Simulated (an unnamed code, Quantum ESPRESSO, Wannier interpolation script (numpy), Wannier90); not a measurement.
# Do two codes agree on the Hall response of TiAu?, part 2 of 2

The same cell of TiAu goes through two programs. Which numbers are robust?

unnamed code, and Quantum ESPRESSO with Wannier90; PBE, plane waves, spinors with spin–orbit coupling; Wannier interpolation.

So far. Step 4 (Berry-phase sums): On the meshes from coarse to fine the spin Hall component z:xy at 300 K reads 286, 287 and 291 (hbar/e) S/cm. The last step changes it by about 1 %, so at the Fermi energy the sum has settled for this model. Step 5 (SCF on spinors, Quantum ESPRESSO): The run, held to time reversal, converged; its Fermi energy lies at 17.61 eV on this program's zero.

### Step 9. Interpolation on dense meshes

Level of this step: Wannier interpolation of PBE plane-wave DFT on spinors with spin-orbit coupling, PseudoDojo norm-conserving fully relativistic potentials; rigid bands, intrinsic parts (Wannier interpolation script (numpy)).

The same sums are made on Wannier90's model.

A script takes Wannier90's subspace and gauge as they are, with no iterations of its own, and reads the exact spin matrices. Pairs of states closer than 0.02 eV are damped in the spin and orbital sums (the key broadening serves the optics alone). Meshes are rounded to multiples of the Wannier mesh, and the results are averaged over the point group, which imposes its zeros and equalities. The key l_leaves_out drops the listed p shells from the orbital operator. 

File berry.in:

```
seed = w
model = wannier90
reduce_mesh = true
fermi_energy = 17.60576
temperature = 300
threads = 4
electrons = 30
meshes = 16 16 12  32 32 24  48 48 36
outer_window = 8.61 57.32
frozen_window = 8.61 19.61
l_leaves_out = 2 5 8 11  # p shells of the metals
broadening = 0.1
```

The run is started by

```console
$ python berry.py berry.in
```

Output:

```text
Wannier interpolation of Berry-phase quantities

 bands 146, functions 72, k-points 48 (4 4 3), neighbours 6
 states in the outer window: 134 to 144; frozen: 36 to 40
 subspace: Omega_I = 55.5254 A^2 [...]; least singular value of the projections 1.49e-01; [...]; share on the trial orbitals 0.9914
 total spread 95.9664 A^2
   n      centre (A)                     spread (A^2)
   1    0.0000    1.6611    5.2689     2.1068
   2    0.0000    1.6611    5.2689     2.1068
   3    0.0000    1.6611    5.1301     2.1739
   4    0.0000    1.6611    5.1301     2.1739
   5    0.0000    1.6611    5.3383     2.0871
   6    0.0000    1.6611    5.3383     2.0871
[...]
sums are averaged over 32 operations of the point group (16 with time reversal)
 Fermi level of the model for 30 electrons at 300 K: 17.6257 eV (+20 meV from the typed one)
 model ready after 14 s

 anomalous Hall conductivity at the Fermi level (S/cm)
   mesh            T = 0: yz          zx          xy    |  T: yz          zx          xy       seconds   points summed
   16   16   12          0.0         0.0         0.0  |         0.0         0.0         0.0      13.1      3072
   32   32   24          0.0         0.0         0.0  |         0.0         0.0         0.0      15.5      3600
   48   48   36          0.0         0.0         0.0  |         0.0         0.0         0.0      39.5      9408
 mesh 16 16 12: spin Hall z:xy x:yz y:zx     286.0      60.7      46.7; orbital    2569.6    2458.7    1565.7; Nernst   0.000   0.000   0.000
 mesh 32 32 24: spin Hall z:xy x:yz y:zx     289.3      66.0      41.7; orbital    2585.9    2454.2    1544.3; Nernst   0.000   0.000   0.000
 mesh 48 48 36: spin Hall z:xy x:yz y:zx     288.2      67.0      46.2; orbital    2580.2    2455.2    1553.7; Nernst   0.000   0.000   0.000
 largest part removed by the averaging on the shifted mesh 16 16 12 (noise of model and mesh): ahc 0, shc 13, ohc 20

 at the Fermi level, T = 300 K: states below 30.000, density of states 2.170 /eV a cell
[...]
plasma energies xx yy zz (eV):    4.256    4.256    2.744
[...]
spin Hall conductivity ((hbar/e) S/cm); rows current, columns field
   x         0.0        0.0        0.0
             0.0        0.0       67.0
             0.0      -46.2        0.0
   y         0.0        0.0      -67.0
             0.0        0.0        0.0
            46.2        0.0        0.0
   z         0.0      288.2        0.0
          -288.2        0.0        0.0
             0.0        0.0        0.0
 orbital (atom-centred) Hall conductivity ((hbar/e) S/cm); rows current, columns field
   x         0.0        0.0        0.0
             0.0        0.0     2455.2
             0.0    -1553.7        0.0
   y         0.0        0.0    -2455.2
             0.0        0.0        0.0
          1553.7        0.0        0.0
   z         0.0     2580.2        0.0
         -2580.2        0.0        0.0
             0.0        0.0        0.0
[...]
done after 82 s
```

Elapsed: 82 s, on 4 threads of Arm Neoverse V1, shared host; peak memory 0.94 GiB; 5.2 min of CPU time.

The model follows the run's bands within 1.5 eV of the Fermi energy to 9.8 meV r.m.s. and 62 meV at worst, inside the 50 and 400 meV that were set as limits.

On the meshes from coarse to fine the spin Hall component z:xy at 300 K reads 286, 289 and 288 (hbar/e) S/cm. The last step changes it by under 1 %, so at the Fermi energy the sum has settled for this model.

### Step 10. The two chains compared

Potentials: PAW in the unnamed code, norm-conserving in Quantum ESPRESSO. Cutoffs 420 and 857.2 eV, self-consistent meshes 5×5×3 and 5×5×3, smearing 0.05 and 0.05 eV.

```
                                              quantity   unnamed  Quantum ESPRESSO
                spin Hall conductivity ((hbar/e) S/cm)       291               288
miss along the path near the Fermi energy, r.m.s. (eV)  0.009575            0.0098
```

The runs together, line y:zx. Spin Hall conductivity, y:zx against shift of the Fermi energy, zero at the neutral filling; values in (hbar/e) S/cm:

```
shift of the Fermi energy (eV)  unnamed  Quantum ESPRESSO
                         -1.50     213               209
                         -1.40     152               159
                         -1.35     127               121
                         -1.25     178               167
                         -1.20     219               206
                         -1.10     286               282
                         -1.00     383               391
                         -0.95     438               446
                         -0.85     344               337
                         -0.75   -18.4             -20.9
                         -0.70   -70.1             -61.8
                         -0.60    -182              -178
                         -0.55    -256              -201
                         -0.45    -118             -88.4
                         -0.35   -51.2             -48.8
                         -0.30   -36.8             -34.6
                         -0.20      25                29
                         -0.10    50.6              48.3
                         -0.05      54              48.9
                          0.00    55.6              46.2
                          0.05    55.5              40.3
                          0.10    52.3              31.8
                          0.20    65.6              48.8
                          0.30     106              94.6
                          0.35     118               109
                          0.45     136               131
                          0.55     169               169
                          0.60     172               172
                          0.70    94.2               100
                          0.75     109               123
                          0.85     256               274
                          0.95     149               181
                          1.00    31.2              47.5
                          1.10   -39.9             -40.3
                          1.20     -22             -21.7
                          1.25   -11.2              -9.9
                          1.35     6.7               3.7
                          1.40     9.9               5.5
                          1.50    19.9              14.3
```

### Step 11. By hand

The volume an atom is 16.84 Å³, and its cube root, d = 2.56 Å, serves as a length scale. One conductance quantum over that length gives (e²/h)/d = 3.874×10⁻⁵ S / 2.56×10⁻⁸ cm = 1513 S/cm. The computed 288 (ħ/e) × S/cm is 0.19 of that. For a sample with a resistivity of 50 μΩ cm (σ = 2×10⁴ S/cm, a value assumed for the example) the spin Hall angle, θ = (2e/ħ) σ_s/σ, would be 2 × 288/20000 = 2.9 %; authors who leave out the factor 2 quote half of that.

### Step 12. Outcome

| Item | Value |
| --- | --- |
| spin Hall conductivity, the unnamed code | 291 (hbar/e) S/cm |
| spin Hall conductivity, Quantum ESPRESSO | 288 (hbar/e) S/cm |

The spin Hall conductivities, 291 and 288, differ by 1.0 % of the larger. Along the transition series the intrinsic spin Hall conductivity tends to be negative up to about seven s and d electrons an atom and positive beyond, following the sign of L·S. This crystal has 7.5, near the change of sign. Over the scan the two curves (y:zx) lie furthest apart at a shift of -0.50 eV (-195 against -136), which is 13 % of the larger curve's peak. Both models are summed by one script on like meshes, so this tests the states and the Wannier functions, not the sum. The spin operators differ too: projected for the unnamed code, exact for Quantum ESPRESSO. The orbital Hall values in the logs, 2550 and 2580, use the same shells but different trial orbitals. Only the intrinsic part is computed; wherever there are carriers, scattering adds side-jump and skew parts of either sign. The cell comes from a database of computed structures and need not be a phase that has been made.

[Logs and program files are shortened in this print: banners, set-up blocks, solver, clock and traceback lines can be left out without a mark of their own.]

[Logs are printed without paths, hosts, clocks, repeated set-up lines and the standing remarks that a program may print on its own settings, such as how far it seeks lower states.]

[Hosts, paths, dates, database ids (printed as entryN), source tags and the programs' standing remarks are cut or masked in the printed files.]

[Where a cell is said to come from a database of computed structures, the database is the Materials Project.]

[Lattice constants of own cells that a recipe calls measured were typed without a cited source.]

[This study's Quantum ESPRESSO runs used version 7.5.]
